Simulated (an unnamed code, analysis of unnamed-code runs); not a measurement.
**TaAlO4 (C2/m), nudged elastic band: V_O hop (2.5 Å) (q = +1)**

Aim: the barrier of one jump in TaAlO4 (C2/m) at charge +1: V_O hop (2.5 Å). The model is a cell of 48 host atoms with 1 O taken out; O is the atom that moves.

Main program and level: unnamed code; plane-wave PAW DFT, LDA; nudged elastic band between two relaxed defect structures at fixed charge in a uniform background.

### 1. The structure

The cell holds 47 atoms: 8 Ta, 8 Al and 31 O. Its edges and angles: a = 7.420 Å, b = 11.800 Å, c = 12.622 Å, α = 35.2°, β = 95.8°, γ = 78.5°. It derives from TaAlO4 (space group C2/m). Nearest the centre at fractional (0.610, 0.562, 0.640): O20 at 1.24 Å, Al16 at 1.49 Å, Ta3 at 1.63 Å, O44 at 2.37 Å, O26 at 2.38 Å, Al10 at 2.43 Å, O36 at 2.44 Å, O39 at 2.75 Å. The cell carries charge +1.

The cell's shortest repeat is 7.4 Å.

### 2. Relaxation of the start point, charge +1

The ends come first: from an unrelaxed start the top is counted from too high an energy, and the barrier comes out too low. Small random displacements break the symmetry of the ideal sites, so that the defect can distort if it gains by it. The charge of +1 is set by the electron count, and a uniform background keeps the cell neutral. The cell holds an odd number of electrons, so the run is spin-polarised with the moment held at 1 μB.

Input file qp1_M1.start/input.yaml:

```yaml
crystal:
  lattice:
    - [-1.95138911, 3.74990733, 6.0985647]
    - [10.10038375, 0.0, 6.1005977]
    - [12.05177286, 3.74990733, 0.00203299]
  atoms:
    - { symbol: Ta, position: [0.06302152, 0.16895866, 0.43697848] }
    - { symbol: Ta, position: [0.06302152, 0.16895866, 0.93697848] }
    - { symbol: Ta, position: [0.56302152, 0.66895866, 0.43697848] }
    - { symbol: Ta, position: [0.56302152, 0.66895866, 0.93697848] }
    - { symbol: Ta, position: [0.43697848, 0.33104134, 0.06302152] }
    - { symbol: Ta, position: [0.43697848, 0.33104134, 0.56302152] }
    - { symbol: Ta, position: [0.93697848, 0.83104134, 0.06302152] }
    - { symbol: Ta, position: [0.93697848, 0.83104134, 0.56302152] }
    - { symbol: Al, position: [0.31007227, 0.51089678, 0.18992773] }
    - { symbol: Al, position: [0.31007227, 0.51089678, 0.68992773] }
    - { symbol: Al, position: [0.81007227, 0.01089678, 0.18992773] }
    - { symbol: Al, position: [0.81007227, 0.01089678, 0.68992773] }
    - { symbol: Al, position: [0.18992773, 0.98910322, 0.31007227] }
    - { symbol: Al, position: [0.18992773, 0.98910322, 0.81007227] }
    - { symbol: Al, position: [0.68992773, 0.48910322, 0.31007227] }
    - { symbol: Al, position: [0.68992773, 0.48910322, 0.81007227] }
    - { symbol: O, position: [0.27995597, 0.92200693, 0.22004403] }
    - { symbol: O, position: [0.27995597, 0.92200693, 0.72004403] }
    - { symbol: O, position: [0.77995597, 0.42200693, 0.22004403] }
    - { symbol: O, position: [0.77995597, 0.42200693, 0.72004403] }
    - { symbol: O, position: [0.22004403, 0.57799307, 0.27995597] }
    - { symbol: O, position: [0.22004403, 0.57799307, 0.77995597] }
    - { symbol: O, position: [0.72004403, 0.07799307, 0.27995597] }
    - { symbol: O, position: [0.72004403, 0.07799307, 0.77995597] }
    - { symbol: O, position: [0.40410017, 0.46192015, 0.09589983] }
    - { symbol: O, position: [0.40410017, 0.46192015, 0.59589983] }
    - { symbol: O, position: [0.90410017, 0.96192015, 0.09589983] }
    - { symbol: O, position: [0.90410017, 0.96192015, 0.59589983] }
    - { symbol: O, position: [0.09589983, 0.03807985, 0.40410017] }
    - { symbol: O, position: [0.09589983, 0.03807985, 0.90410017] }
    - { symbol: O, position: [0.59589983, 0.53807985, 0.40410017] }
    - { symbol: O, position: [0.59589983, 0.53807985, 0.90410017] }
    - { symbol: O, position: [0.30752488, 0.16616639, 0.19247512] }
    - { symbol: O, position: [0.30752488, 0.16616639, 0.69247512] }
    - { symbol: O, position: [0.80752488, 0.66616639, 0.19247512] }
    - { symbol: O, position: [0.80752488, 0.66616639, 0.69247512] }
    - { symbol: O, position: [0.19247512, 0.33383361, 0.30752488] }
    - { symbol: O, position: [0.19247512, 0.33383361, 0.80752488] }
    - { symbol: O, position: [0.69247512, 0.83383361, 0.30752488] }
    - { symbol: O, position: [0.69247512, 0.83383361, 0.80752488] }
    - { symbol: O, position: [0.06023121, 0.79760417, 0.43976879] }
    - { symbol: O, position: [0.06023121, 0.79760417, 0.93976879] }
    - { symbol: O, position: [0.56023121, 0.29760417, 0.43976879] }
    - { symbol: O, position: [0.56023121, 0.29760417, 0.93976879] }
    - { symbol: O, position: [0.43976879, 0.70239583, 0.06023121] }
    - { symbol: O, position: [0.93976879, 0.20239583, 0.06023121] }
    - { symbol: O, position: [0.93976879, 0.20239583, 0.56023121] }
total_charge: 1
basis:
  ecutwfc: 420
  xc_grid: 2
hamiltonian:
  xc: lda
kpoints:
  mp_grid: { grid: [1, 1, 1] }
magnetization:
  spin_polarized: true
  initial_magnetization: 1
  spin_locking: { lock_magnetization: hard }
scf:
  occupations: { method: fixed }
  max_iter: 80
output:
  forces: true
relax:
  f_tol: 0.02
  max_steps: 70
  random_displacement: { amplitude: 0.03, seed: 5821 }
```

Started as:

```
$ dft run input.yaml --threads 4 --pin off --max-ram 7536MiB --backend cpu --events-out ev --progress --plain --runs-dir out
```

Numbers of over 12 decimals in the logs are rounded to 6 here.

What it wrote:

```text
[... repeated set-up lines and file paths are left out, and long positions are rounded to six places ...]
The last accepted step is kept in <dir> (removed where the run ends without a failure and the disk answers)
Engine: dft, aarch64-unknown-linux-gnu
Pseudopotentials: kind: paw
Pseudopotential: Ta, paw, valence charge 13, recommended cutoff 420 eV (normal), Ta.paw
Pseudopotential: Al, paw, valence charge 3, recommended cutoff 420 eV (normal), Al.paw
Pseudopotential: O, paw, valence charge 6, recommended cutoff 420 eV (normal), O.paw
Functional definition: SPW92
  exchange = slater_x
  correlation = pw_c
Crystal: 47 atoms, lattice volume = 551.255 Å³
Basis set: ecut = 420 eV, 10815 PW (Γ), exchange–correlation on 100×160×180 points (8 copies of the dense FFT grid, shifted against one another)
Bands: 204, of which v1, the nominal top of the filled ones, is band 157 counted from 1 (156 counted from 0)
Symmetry: 1 space group operations
k-points: 1
Non-local potential: Ta, projectors of the file, l = 0: 3, l = 1: 2, l = 2: 2, l = 3: 1
Non-local potential: Al, projectors of the file, l = 0: 2, l = 1: 2, l = 2: 1
Non-local potential: O, projectors of the file, l = 0: 2, l = 1: 2, l = 2: 1
PAW form: soft (Blöchl's): semilocal exchange-correlation on the pseudo side does not see the compensation charge
PAW frozen core: Ta, regenerated for the run's functional, and the local potential with it (the file was generated under x = pbe(κ = 0.804, μ = 0.219515), c = pbe(β = 0.066725))
PAW frozen core: Al, regenerated for the run's functional, and the local potential with it (the file was generated under x = pbe(κ = 0.804, μ = 0.219515), c = pbe(β = 0.066725))
PAW frozen core: O, regenerated for the run's functional, and the local potential with it (the file was generated under x = pbe(κ = 0.804, μ = 0.219515), c = pbe(β = 0.066725))
PAW one-centre angular grid: Ta, 590 points (default); XC on 64 Gauss nodes
PAW one-centre angular grid: Al, 110 points (default); XC on 64 Gauss nodes
PAW one-centre angular grid: O, 110 points (default); XC on 64 Gauss nodes
Initial density: superposition of atomic densities (chi_scale 0.1, normalization cell, long waves kept (reshape's long-wave potential 0.31 eV rms))
Starting moments: Σ|m| = 1 μB on 47 of 47 sites
Initial wavefunctions: pseudopotential atomic-orbital guess
Functional: x = slater, c = lda
SCF iter   1: F=—  HF=-98860.022799 eV  |F-HF|=—  |Δ(HF+E_count)|=         —  Δρ=4.07e-2 (↑3.93e-2 ↓4.07e-2)  dr2=3.87e1  dr2_m=8.77e-2  M=1.000 μB ∫|m|=1.044 μB  β_m=0.30  ethr=3.10e-3  ⟨swp⟩=5.0  Hψ=1226  notcnv=0  defer=88
preconditioner: auto → Resta (q_TF=auto, 2.483 Å⁻¹)  ε∞=4.6  [insulator: Δε(μ)=1.584 eV  Ē_g=13.176 eV  n_scr=128 (ndim 8)  ℏωp=25.0 eV  f_vac=0.036  ε∞_Penn≈4.6]
spin=Collinear: Resta preconditioning applied to the charge; magnetization (m = ρ↑ − ρ↓) channel mixes plain (no charge-response kernel on spin).
SCF iter   2: F=—  HF=-98852.118377 eV  |F-HF|=—  |Δ(HF+E_count)|=    7.90e0  Δρ=2.51e-2 (↑2.41e-2 ↓2.51e-2)  dr2=1.60e1  dr2_m=4.15e-2  M=1.000 μB ∫|m|=1.034 μB  β_m=0.51  ethr=3.10e-3  ⟨swp⟩=2.0  Hψ=621  notcnv=0  defer=85
SCF iter   3: F=—  HF=-98846.982799 eV  |F-HF|=—  |Δ(HF+E_count)|=    5.14e0  Δρ=8.13e-3 (↑7.74e-3 ↓8.13e-3)  dr2=1.56e0  dr2_m=4.96e-3  M=1.000 μB ∫|m|=1.057 μB  β_m=0.55  ethr=3.10e-3  ⟨swp⟩=4.0  Hψ=752  notcnv=0  defer=89
SCF iter   4: F=—  HF=-98846.553155 eV  |F-HF|=—  |Δ(HF+E_count)|=   4.30e-1  Δρ=3.15e-3 (↑3.15e-3 ↓3.12e-3)  dr2=1.90e-1  dr2_m=4.36e-4  M=1.000 μB ∫|m|=1.032 μB  β_m=0.70  ethr=4.98e-4  ⟨swp⟩=2.0  Hψ=623  notcnv=0  defer=91
SCF iter   5: F=—  HF=-98846.543726 eV  |F-HF|=—  |Δ(HF+E_count)|=   9.43e-3  Δρ=1.95e-3 (↑1.93e-3 ↓1.95e-3)  dr2=8.39e-2  dr2_m=1.77e-5  M=1.000 μB ∫|m|=1.033 μB  β_m=0.62  ethr=6.08e-5  ⟨swp⟩=2.0  Hψ=537  notcnv=0  defer=91
SCF iter   6: F=—  HF=-98846.532495 eV  |F-HF|=—  |Δ(HF+E_count)|=   1.12e-2  Δρ=4.68e-4 (↑4.60e-4 ↓4.68e-4)  dr2=8.08e-3  dr2_m=6.60e-6  M=1.000 μB ∫|m|=1.033 μB  β_m=0.81  ethr=2.68e-5  ⟨swp⟩=2.0  Hψ=531  notcnv=0  defer=91
SCF iter   7: F=—  HF=-98846.535469 eV  |F-HF|=—  |Δ(HF+E_count)|=   2.97e-3  Δρ=4.18e-4 (↑4.12e-4 ↓4.18e-4)  dr2=3.36e-3  dr2_m=4.03e-6  M=1.000 μB ∫|m|=1.033 μB  β_m=0.69  ethr=2.58e-6  ⟨swp⟩=2.0  Hψ=635  notcnv=0  defer=91
SCF iter   8: F=—  HF=-98846.535206 eV  |F-HF|=—  |Δ(HF+E_count)|=   2.63e-4  Δρ=9.71e-5 (↑9.57e-5 ↓9.71e-5)  dr2=2.07e-4  dr2_m=1.36e-6  M=1.000 μB ∫|m|=1.033 μB  β_m=0.76  ethr=1.07e-6  ⟨swp⟩=2.0  Hψ=569  notcnv=0  defer=91
SCF iter   9: F=—  HF=-98846.535264 eV  |F-HF|=—  |Δ(HF+E_count)|=   5.79e-5  Δρ=3.97e-5 (↑3.97e-5 ↓3.93e-5)  dr2=3.63e-5  dr2_m=5.18e-8  M=1.000 μB ∫|m|=1.033 μB  β_m=0.81  ethr=6.62e-8  ⟨swp⟩=2.0  Hψ=519  notcnv=0  defer=91
SCF iter  10: F=—  HF=-98846.535284 eV  |F-HF|=—  |Δ(HF+E_count)|=   2.01e-5  Δρ=3.40e-5 (↑3.40e-5 ↓3.39e-5)  dr2=2.33e-5  dr2_m=5.57e-9  M=1.000 μB ∫|m|=1.033 μB  β_m=0.68  ethr=3.19e-9  ⟨swp⟩=4.0  Hψ=1216  notcnv=0
SCF iter  11: F=-98846.535282 eV  HF=-98846.535282 eV  |F-HF|=1.53e-7  |Δ(HF+E_count)|=   1.82e-6  Δρ=6.35e-6 (↑6.34e-6 ↓6.35e-6)  dr2=1.16e-6  dr2_m=3.90e-9  M=1.000 μB ∫|m|=1.033 μB  ethr=3.19e-9  ⟨swp⟩=2.0  Hψ=1197  notcnv=0
SCF 1 converged in 11 iterations: F = -98846.535282 eV  dr2 = 1.16e-6
  greatest PAW one-centre occupation: 1.000 electrons in one spin orbital (limit 2), on the Ta atom at site 0 (counted from 0), in its partial waves of l = 0
relax step   1: F+E_penalty+E_count = -98846.53528248 eV  Δ(F+E_penalty+E_count) = +0.000e0 eV  max|allowed force component| = 2.904e0 eV/Å  Δτ_max = 0.0000 Å  (11 SCF iters, dr2 threshold 1.00e-5 eV, accepted)
[... the SCF cycles and remarks between the steps are left out from here to the last step ...]
relax step   2: F+E_penalty+E_count = -98847.60752189 eV  Δ(F+E_penalty+E_count) = -1.072e0 eV  max|allowed force component| = 1.076e0 eV/Å  Δτ_max = 0.1023 Å  (6 SCF iters, dr2 threshold 1.00e-4 eV, accepted)
relax step   3: F+E_penalty+E_count = -98847.57608335 eV  Δ(F+E_penalty+E_count) = +3.144e-2 eV  max|allowed force component| = 1.201e0 eV/Å  Δτ_max = 0.1993 Å  (7 SCF iters, dr2 threshold 7.24e-5 eV, rejected (line search))
relax step   4: F+E_penalty+E_count = -98847.85170383 eV  Δ(F+E_penalty+E_count) = -2.442e-1 eV  max|allowed force component| = 1.675e-1 eV/Å  Δτ_max = 0.0923 Å  (10 SCF iters, accepted)
relax step   5: F+E_penalty+E_count = -98847.85820411 eV  Δ(F+E_penalty+E_count) = -6.500e-3 eV  max|allowed force component| = 3.656e-2 eV/Å  Δτ_max = 0.0162 Å  (6 SCF iters, dr2 threshold 1.75e-6 eV, accepted)
SCF iter   1: F=—  HF=-98847.858564 eV  |F-HF|=—  |Δ(HF+E_count)|=         —  Δρ=1.02e-4 (↑1.00e-4 ↓1.02e-4)  dr2=1.86e-4  dr2_m=1.93e-6  M=1.000 μB ∫|m|=1.035 μB  β_m=0.30  ethr=5.70e-7  ⟨swp⟩=2.0  Hψ=693  notcnv=0  defer=91
SCF iter   2: F=—  HF=-98847.858540 eV  |F-HF|=—  |Δ(HF+E_count)|=   2.44e-5  Δρ=6.98e-5 (↑6.90e-5 ↓6.98e-5)  dr2=8.71e-5  dr2_m=1.04e-6  M=1.000 μB ∫|m|=1.035 μB  β_m=0.59  ethr=5.95e-8  ⟨swp⟩=1.5  Hψ=425  notcnv=0  defer=78
SCF iter   3: F=—  HF=-98847.858508 eV  |F-HF|=—  |Δ(HF+E_count)|=   3.22e-5  Δρ=2.34e-5 (↑2.34e-5 ↓2.33e-5)  dr2=1.12e-5  dr2_m=4.13e-8  M=1.000 μB ∫|m|=1.035 μB  β_m=0.55  ethr=2.78e-8  ⟨swp⟩=2.0  Hψ=609  notcnv=0  defer=78
SCF iter   4: F=—  HF=-98847.858505 eV  |F-HF|=—  |Δ(HF+E_count)|=   2.39e-6  Δρ=6.52e-6 (↑6.51e-6 ↓6.52e-6)  dr2=9.64e-7  dr2_m=2.00e-9  M=1.000 μB ∫|m|=1.035 μB  β_m=0.76  ethr=3.59e-9  ⟨swp⟩=2.0  Hψ=547  notcnv=0  defer=78
SCF iter   5: F=—  HF=-98847.858505 eV  |F-HF|=—  |Δ(HF+E_count)|=   1.73e-7  Δρ=3.87e-6 (↑3.83e-6 ↓3.87e-6)  dr2=2.90e-7  dr2_m=4.33e-10  M=1.000 μB ∫|m|=1.035 μB  β_m=0.67  ethr=3.08e-10  ⟨swp⟩=2.0  Hψ=578  notcnv=0  defer=78
SCF iter   6: F=-98847.858505 eV  HF=-98847.858505 eV  |F-HF|=1.19e-8  |Δ(HF+E_count)|=   5.52e-8  Δρ=1.34e-6 (↑1.34e-6 ↓1.31e-6)  dr2=2.95e-8  dr2_m=2.60e-10  M=1.000 μB ∫|m|=1.035 μB  ethr=3.19e-11  ⟨swp⟩=4.0  Hψ=1175  notcnv=0
SCF 6 converged in 6 iterations: F = -98847.858505 eV  dr2 = 2.95e-8
relax step   6: F+E_penalty+E_count = -98847.85850508 eV  Δ(F+E_penalty+E_count) = -3.010e-4 eV  max|allowed force component| = 1.009e-2 eV/Å  Δτ_max = 0.0026 Å  (6 SCF iters, accepted)
SCF converged after 6 iterations
Stability checked in part: among states of this total moment the steps that led to this state did not find it unstable. No probe was made; neither looks for a lower state of another moment (fixed_total_moment; see scf.lower_state_search)
Magnetization: 1.0000 μB (157.0000 up, 156.0000 down)
Absolute magnetization: 1.0369 μB (∫|ρ↑−ρ↓|, with the PAW one-centre terms)
Spin contamination: 0.0011 ħ² per cell (⟨S²⟩ above its minimum at these occupations)
Per-site moments (μB) at R_I (Å): [(0.00100809, 0.740457), (0.00723215, 0.742087), (0.053370, 0.743867), [... 44 left out ...]
Free energy (F): -98847.858505 eV
Harris-Foulkes:  -98847.858505 eV  (|F-HF|=1.19e-8)
Internal energy: -98847.858505 eV  (E = F + TS)
E sigma→0 (E₀):  -98847.858505 eV
Fermi energy:    9.071399 (↑ 9.071399, ↓ 6.482230) eV
--- Per-component energies (eV) ---
  E_band       = -2159.229873
  E_kinetic    = 8556.850867
  E_local      = -21814.080690  (includes V_loc(G=0)·N_el)
  E_nonlocal   = 1795.657415
  E_hartree    = 8096.003619
  E_xc         = -4292.994463
  E_vxc        = -4752.142954  (∫ρ·V_xc dr)
  E_paw        = -73316.121421  (= ΣΔE_a)
  E_vpaw       = -2137.599441  (= ΣTr[D̂ρ^β])
  E_aug_tail   = 0.079611  (compensation charges beyond the density's cutoff)
  E_ewald      = -17878.774965
  E_core_change = 5.521521  (= ΣΔE_core)
  E_smearing   = -0.000000  (= −TS)
  E_closure    = 0.000000  (closes the sum)
  E_deformation_potential = 16.336094  (in the stress; not in F)
  Σ components = -98847.858505   (vs F -98847.858505, Δ=0.00e0)
--- Forces (eV/Å), atoms counted from 1 ---
  atom   1  Ta     0.00661797    -0.00029852    -0.00140729
  atom   2  Ta    -0.00410747    -0.00066852    -0.01008543
  atom   3  Ta    -0.00131122    -0.00027105     0.00005608
  [... 6 atoms left out ...]
  atom  10  Al    -0.00328870     0.00036586     0.00118363
  [... 5 atoms left out ...]
  atom  16  Al    -0.00422288    -0.00133398     0.00255077
  atom  17  O      0.00256377    -0.00065077     0.00016379
  [... 2 atoms left out ...]
  atom  20  O      0.00345608     0.00041017    -0.00012467
  [... 5 atoms left out ...]
  atom  26  O      0.00419684    -0.00020006     0.00236162
  [... 9 atoms left out ...]
  atom  36  O     -0.00030915    -0.00216457    -0.00008978
  [... 2 atoms left out ...]
  atom  39  O      0.00141699    -0.00000451     0.00197246
  [... 4 atoms left out ...]
  atom  44  O     -0.00032931    -0.00252611    -0.00061663
  [... 1 atom left out ...]
  atom  46  O      0.00102293    -0.00078360     0.00096023
  [... 1 atom left out ...]
  max |Σ_I F_I| component: 3.45e-5 eV/Å
--- Relaxed structure (6 steps of the walk, 5 accepted, 0 SCFs on fresh bases) ---
  F+E_penalty+E_count = -98847.85850508 eV   max|allowed force component| = 1.009e-2 eV/Å
  atoms:
    - { symbol: Ta, position: [0.064024, 0.169669, 0.436484] }
    - { symbol: Ta, position: [0.060204, 0.162626, 0.939696] }
    - { symbol: Ta, position: [0.566056, 0.668893, 0.433840] }
    [... 6 atoms left out ...]
    - { symbol: Al, position: [0.302330, 0.498763, 0.697510] }
    [... 5 atoms left out ...]
    - { symbol: Al, position: [0.707044, 0.476816, 0.825279] }
    - { symbol: O, position: [0.282839, 0.923566, 0.222098] }
    [... 2 atoms left out ...]
    - { symbol: O, position: [0.777802, 0.428613, 0.717042] }
    [... 5 atoms left out ...]
    - { symbol: O, position: [0.406450, 0.470193, 0.593401] }
    [... 9 atoms left out ...]
    - { symbol: O, position: [0.801818, 0.672114, 0.686094] }
    [... 2 atoms left out ...]
    - { symbol: O, position: [0.694636, 0.835343, 0.305225] }
    [... 4 atoms left out ...]
    - { symbol: O, position: [0.557712, 0.312698, 0.925199] }
    [... 1 atom left out ...]
    - { symbol: O, position: [0.937950, 0.202539, 0.061929] }
    [... 1 atom left out ...]
```

It took 26 s on 4 threads of Arm Neoverse V2, shared host; peak memory 0.93 GiB.

Relaxation path:

| step | energy less that of the first step (eV) | largest force component (eV/Å) |
| --- | --- | --- |
| 1 | 0.0000 | 2.9044 |
| 2 | -1.0722 | 1.0764 |
| 3 | -1.0408 | 1.2011 |
| 4 | -1.3164 | 0.1675 |
| 5 | -1.3229 | 0.0366 |
| 6 | -1.3232 | 0.0101 |

Relaxation step 3 was tried and not accepted.

The atoms that moved most (Å, from the sites as typed, ahead of the random displacement, the mean shift of all atoms taken out):

| atom | dx | dy | dz | length |
| --- | --- | --- | --- | --- |
| Al16 | 0.024 | 0.122 | 0.027 | 0.127 |
| Al13 | 0.024 | -0.122 | 0.027 | 0.127 |
| Al10 | -0.018 | 0.000 | -0.123 | 0.125 |
| O44 | -0.020 | -0.063 | 0.075 | 0.100 |
| O41 | -0.020 | 0.063 | 0.074 | 0.100 |
| O26 | 0.047 | 0.000 | 0.063 | 0.079 |
| O38 | -0.047 | 0.000 | -0.062 | 0.077 |
| Ta2 | -0.027 | 0.000 | -0.058 | 0.064 |

Neighbours of O20 at the end:

| atom | distance (Å) |
| --- | --- |
| Al16 | 1.939 |
| Ta3 | 1.950 |
| Ta2 | 1.976 |
| O46 | 2.487 |
| O36 | 2.612 |
| O44 | 2.706 |
| O26 | 2.759 |
| O38 | 2.772 |
| O39 | 2.796 |
| O27 | 2.824 |

Read from the output:

```
free energy                                                                                       : -98847.8585 eV
total moment                                                                                      : 1 μB
integral of the absolute spin density                                                             : 1.037 μB
spin contamination                                                                                : 0.001051
largest move from the ideal geometry of this structure, a common shift of the far atoms taken out : 0.1305 Å
```

The relaxation gained 1.323 eV and ended with a largest force component of 0.010 eV/Å.

(Part 1 of 4 ends here.)

[Logs are printed without paths, hosts, clocks, repeated set-up lines and the standing remarks that a program may print on its own settings, such as how far it seeks lower states.]

[Hosts, paths, dates, database ids (printed as entryN), source tags and the programs' standing remarks are cut or masked in the printed files.]
